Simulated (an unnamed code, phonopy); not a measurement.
## RbBr: free energy at 300 K against volume, fitted and tested on a withheld row

The database entry behind the starting cell differs from later determinations by our own check (about 0.5 % short), so it need not match the best structure at ambient conditions.

System: RbBr, 1 Rb and 1 Br in the cell, space group Fm-3m. From the study “RbBr (Fm-3m): thermal expansion from first principles”.

Method: DFT RPBE, scalar-relativistic, plane waves, PAW (unnamed code).

Computed values, one withheld:

| volume (Å³/atom) | free energy at 300 K (meV/atom) |
| --- | --- |
| 47.721 | 10.33 |
| 48.44 | 8.65 |
| 48.976 | ? |
| 50.264 | 6.67 |
| 51.586 | 6.97 |
| 52.943 | 8.46 |
| 54.336 | 10.96 |
| 55.45 | 13.49 |

**Question.** Choose a law, fit it, and give the withheld free energy at 300 K (volume = 48.976 Å³/atom).

**Law.** Energy against volume follows the Birch–Murnaghan form, which is a polynomial in the Eulerian strain: third order, a cubic in t = (V/51.586)^(−2/3) − 1. In symbols, E = c0 + c1 t + c2 t² + c3 t³, with free energy at 300 K in meV/atom.

**Fit.** Least squares on 7 rows gives c0 = 6.9782, c1 = -53.2272, c2 = 1988.28 and c3 = 3644.56.

| volume (Å³/atom) | t | computed | fit | computed − fit |
| --- | --- | --- | --- | --- |
| 47.721 | 0.053291 | 10.33 | 10.340 | -0.010 |
| 48.44 | 0.042842 | 8.65 | 8.634 | 0.016 |
| 50.264 | 0.017458 | 6.67 | 6.674 | -0.004 |
| 51.586 | 0 | 6.97 | 6.978 | -0.008 |
| 52.943 | -0.017161 | 8.46 | 8.459 | 0.001 |
| 54.336 | -0.034032 | 10.96 | 10.949 | 0.011 |
| 55.45 | -0.047013 | 13.49 | 13.496 | -0.006 |

The slope vanishes at t = 0.01293, so the minimum lies at V = 51.586 × (1 + t)^(−3/2) = 50.6 Å³/atom. There B = V d²E/dV² = (4/9)(1 + t)² (d²E/dt²) / V = 6.15 GPa.

**Prediction.** At volume = 48.976 Å³/atom, t = 0.035219, so the law predicts 7.729 meV/atom. The computed value is 7.74 meV/atom, 0.011 above the prediction. The row lies between fitted rows, so this is an interpolation. The miss is about equal to the rms residual of the fit, 0.009.

Wall times in the study that this comes from, which may hold more runs than are used here (unnamed code, RPBE, RbBr, 2 atoms), all on 4 threads of Intel Xeon Platinum 8488C (Sapphire Rapids), shared host:

| run | k-mesh | cutoff | q-mesh | runs | wall time |
| --- | --- | --- | --- | --- | --- |
| SCF | 4×4×4 | 420 eV | – | 1 | 0.32 s |
| cell relaxation | 6×6×6 | 420 eV | – | 3 | 0.79 to 1.8 s each |
| DFPT phonons and thermal expansion | 6×6×6 | 487.2 eV | 2×2×2 | 1 | 2.2 min |

[Hosts, paths, dates, database ids (printed as entryN), source tags and the programs' standing remarks are cut or masked in the printed files.]

[A step with changed settings may run another functional than the one named; its input shows which.]
